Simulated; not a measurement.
# Al_Th in ThSiO4 (I4_1/amd), charge −1, part 2 of 2

How does the lattice of ThSiO4 (I4_1/amd) respond to Al_Th at charge −1, and which states lie at the filling edge? The model is a cell of 96 host atoms with 1 Th taken out and 1 Al put in.

Plane-wave PAW DFT, PBEsol; relaxation and single points of a defect supercell at fixed charge in a uniform background.

So far: The starting structure; Relaxation, PBEsol.

### 3. Single point

Level of this step: plane-wave PAW DFT, PBEsol; single point of a supercell at fixed charge in a uniform background; PAW set soft_1.

Defect states can disperse in a cell of this size, so the energy is taken again at a 2×2×2 shifted mesh, on the relaxed structure. This run also reports how far each state near the gap is spread.

The sampling is now a 2×2×2 shifted mesh.

qm1.semi/input.yaml reads:

```yaml
crystal:
  checkpoint: "../qm1.relax.run"
  host: checkpoint
total_charge: -1
basis:
  ecutwfc: 420
  xc_grid: 2
hamiltonian:
  xc: pbesol
  pseudopotentials: { kind: paw, paw: { folder: soft_1 }, xc_functional: pbe }
kpoints:
  mp_grid: { grid: [2, 2, 2], shift: [0.5, 0.5, 0.5] }
scf:
  occupations: { method: fermi_dirac, width: 0.01 }
  max_iter: 100
output:
  forces: true
  charged_corrections:
    epsilon: [3.7, 3.7, 3.93]
    static_epsilon: [13.49, 13.49, 12.0]
    defect_position: [0.75, 0.75, 0.5]
  eigenvalues: true
  eigenstates: { localisation: true }
  populations: true
checkpoint:
  read: "../qm1.relax.run"
  write: "../qm1.semi.run"
  compress: false
  write_wavefunctions: false
  write_every: 100000
```

Started as:

```sh
$ dft run input.yaml --threads 8 --pin off --max-ram 17899MiB --backend cpu --events-out ev --progress --plain --runs-dir out
```

Numbers of over 12 decimals in the logs are rounded to 6 here.

The log of the run:

```text
[...]
crystal.checkpoint: the structure is that of <dir>, a `relax` run, at its step 11: its result, under pbesol at a charge of -1 e; 96 atoms read, 0 with a starting moment; crystal.structure_sha256 for this input is
Th: projections on atomic orbitals take those of the free atom [Xe 4f14 5d10] 5f0 6s2 6p6 6d2 7s2, of charge +0.00 (hamiltonian.pseudopotentials.projection_atoms); [...]
[...]
Crystal: 96 atoms, lattice volume = 1281.617 Å³
Basis set: ecut = 420 eV, 25017 PW (Γ), exchange–correlation on 160×160×160 points (8 copies of the dense FFT grid, shifted against one another)
Bands: 412, of which v1, the nominal top of the filled ones, is band 316 counted from 1 (315 counted from 0)
Symmetry: 1 space group operations
[...]
k-points: 4 of 8 (time reversal used)
[...]
SCF iter   6: F=-242435.970154 eV  HF=-242435.970154 eV  |F-HF|=1.20e-8  |Δ(HF+E_count)|=   5.38e-8  Δρ=9.55e-7  dr2=1.67e-8  ethr=1.58e-11  ⟨swp⟩=5.5  Hψ=5365  notcnv=0
SCF 1 converged in 6 iterations: F = -242435.970154 eV  dr2 = 1.67e-8
[...]
SCF converged after 6 iterations
Free energy (F): -242435.970154 eV
[...]
Internal energy: -242435.970154 eV  (E = F + TS)
E sigma→0 (E₀):  -242435.970154 eV
Fermi energy:    9.772617 eV
[...]
--- Forces (eV/Å), atoms counted from 1 ---
  atom   1  Th     0.00695569    -0.00527079    -0.00219507
  atom   2  Th     0.00328681    -0.00476773    -0.00689966
  [... 12 atoms left out ...]
  atom  15  Si     0.00587362    -0.01910948     0.00165990
  [... 32 atoms left out ...]
  atom  48  O      0.00165439     0.00146087    -0.01841059
  [... 7 atoms left out ...]
  atom  56  O     -0.00109407    -0.00721639     0.02086289
  [... 22 atoms left out ...]
  atom  79  O     -0.00844275     0.01848104     0.00212543
  [... 1 atom left out ...]
  atom  81  O     -0.01009652     0.00013149     0.01301083
  atom  82  O     -0.00641973    -0.00142690    -0.00485237
  [... 2 atoms left out ...]
  atom  85  Al     0.00017754    -0.00180813     0.00059576
  [... 3 atoms left out ...]
  atom  89  O      0.00698312     0.00270300    -0.01499115
  atom  90  O     -0.00005040     0.00695246    -0.00108650
  [... 4 atoms left out ...]
  atom  95  O     -0.02112251     0.00599843     0.00305009
  [... 1 atom left out ...]
  max |Σ_I F_I| component: 1.24e-5 eV/Å
[...]
F Makov-Payne    = n/a  (the rows are of the electrons' constant alone; dft place-levels tells what screens the charge)
[...]
--- Band table (eV) ---
[...]
[... further k-points left out ...]
--- Löwdin populations: 96 sites ---
  site symbol       q [e]
     0     Th     10.8254
     1     Th     10.8368
  [... 12 atoms left out ...]
    14     Si      2.4314
  [... 32 atoms left out ...]
    47      O      6.6328
  [... 7 atoms left out ...]
    55      O      6.6327
  [... 22 atoms left out ...]
    78      O      6.7147
  [... 1 atom left out ...]
    80      O      6.7016
    81      O      6.6676
  [... 2 atoms left out ...]
    84     Al      1.6673
  [... 3 atoms left out ...]
    88      O      6.7016
    89      O      6.6671
  [... 4 atoms left out ...]
    94      O      6.7144
  [... 1 atom left out ...]
  spilling = 0.007478 (of n_electrons = 632.000000)
```

Elapsed: 77 s, on 8 threads of Arm Neoverse V2, shared host; peak memory 8.9 GiB.

Under PBEsol at a 2×2×2 shifted mesh the largest force component on this structure is 0.03 eV/Å.

From eigenstates.tsv, first k-point; energies on the run's zero. The participation number counts the atoms that a state is spread over, of 96; bands count from 0.

| spin | band | energy (eV) | occupation | participation | largest share on | share |
| --- | --- | --- | --- | --- | --- | --- |
| both | 310 | 7.145 | 2.00 | 13.3 | O56 | 0.18 |
| both | 311 | 7.170 | 2.00 | 19.0 | O56 | 0.13 |
| both | 312 | 7.247 | 2.00 | 13.0 | O90 | 0.18 |
| both | 313 | 7.307 | 2.00 | 8.5 | O90 | 0.24 |
| both | 314 | 7.317 | 2.00 | 10.8 | O82 | 0.18 |
| both | 315 | 7.341 | 2.00 | 9.7 | O82 | 0.22 |
| both | 316 | 12.262 | 0.00 | 9.4 | Al85 | 0.27 |
| both | 317 | 12.355 | 0.00 | 14.2 | Th13 | 0.15 |
| both | 318 | 12.378 | 0.00 | 14.3 | Th73 | 0.15 |
| both | 319 | 12.421 | 0.00 | 16.7 | Th13 | 0.15 |
| both | 320 | 12.429 | 0.00 | 15.8 | Th13 | 0.17 |

Under PBEsol at the first k-point of a 2×2×2 shifted mesh, the highest filled state is spread over 10 of 96 atoms, and the lowest empty one, 4.92 eV above it, is spread over 9 of 96 atoms.

Löwdin populations of the atoms near the centre, and their excess over far atoms of the same element, which can also hold differences between inequivalent host sites (the log counts sites from 0):

```
atom  distance from the centre (Å)  electrons  excess
Al85                          0.86      1.667       -
 O81                          2.10      6.702   0.077
 O89                          2.10      6.702   0.077
 O79                          2.31      6.715   0.090
 O95                          2.32      6.714   0.090
 O82                          2.41      6.668   0.043
 O90                          2.42      6.667   0.042
 O48                          2.66      6.633   0.008
```

From the caveats of place-levels on the PBEsol run of this state at a 2×2×2 shifted mesh, each cut to its opening words:

- charge −1: how wide its charge is, is not read beside other atoms or cores, and a band state would take no correction
- charge −1: its alignment with the host at atomic sites is doubtful: the mean over the far sites moves by -0.0519 eV from their farther parts to their nearer, more than [...]
- charge −1: the far atoms show a dipole or second moment of the defect's charge, for which the correction takes or leaves out 0.087 eV: further moments aren't read, and [...]
- charge −1: its displacements don't fall off away from the defect: farther atoms stand 0.028 Å off the host's places

### 4. Outcome

| Property | Result |
| --- | --- |
| charge | −1 |
| total moment | none, the run has no spin polarisation |
| energy gained in the first finished relaxation of this state as set up | 4.31 eV, from the randomly displaced start |
| largest displacement from the ideal sites | 0.86 Å |
| neighbours of Al85 | O 1.80, O 1.80, O 1.91, O 1.91, O 3.07, O 3.07, O 3.08, O 3.08 Å |
| correction by place-levels, image charge and alignment (PBEsol) | 0.46 eV |
| move of Al85 off its site | 0.86 Å |
| highest filled state at the first k-point | spread over 10 of 96 atoms |
| lowest empty state at the first k-point | 4.92 eV above it, spread over 9 of 96 atoms |

At charge −1 the cell relaxes by 4.31 eV from its start (a figure that depends in part on that start) in its first finished relaxation; after the last one (PBEsol) atoms stand up to 0.86 Å from the ideal sites; at the first k-point the highest filled state is spread over 10 of 96 atoms and the lowest empty one lies 4.92 eV above it. place-levels (PBEsol) holds charge −1 at 0 μB, and puts (0/−1) at 0.13 eV above the valence top, with a gap of 4.99 eV. The energy fell by 4.308 eV from the randomly displaced start; against the sites as typed, Al85 ends farthest off, by 0.86 Å, once the mean shift is taken out. Al85 ends 0.86 Å from where it was put, so the defect's name tells the start alone. Limits: PBEsol makes the gap too small and tends to spread out bound carriers; spin–orbit coupling, which can matter with heavy atoms, is left out.

[Logs are printed without paths, hosts, clocks, repeated set-up lines and the standing remarks that a program may print on its own settings, such as how far it seeks lower states.]

[Hosts, paths, dates, database ids (printed as entryN), source tags and the programs' standing remarks are cut or masked in the printed files.]

[A defect's name tells the site on which it was built; relaxed atoms can leave that site.]

[For some hosts the program warned that the k-mesh of the response run may be too coarse for force constants and the static dielectric constant; such warnings are not shown here.]
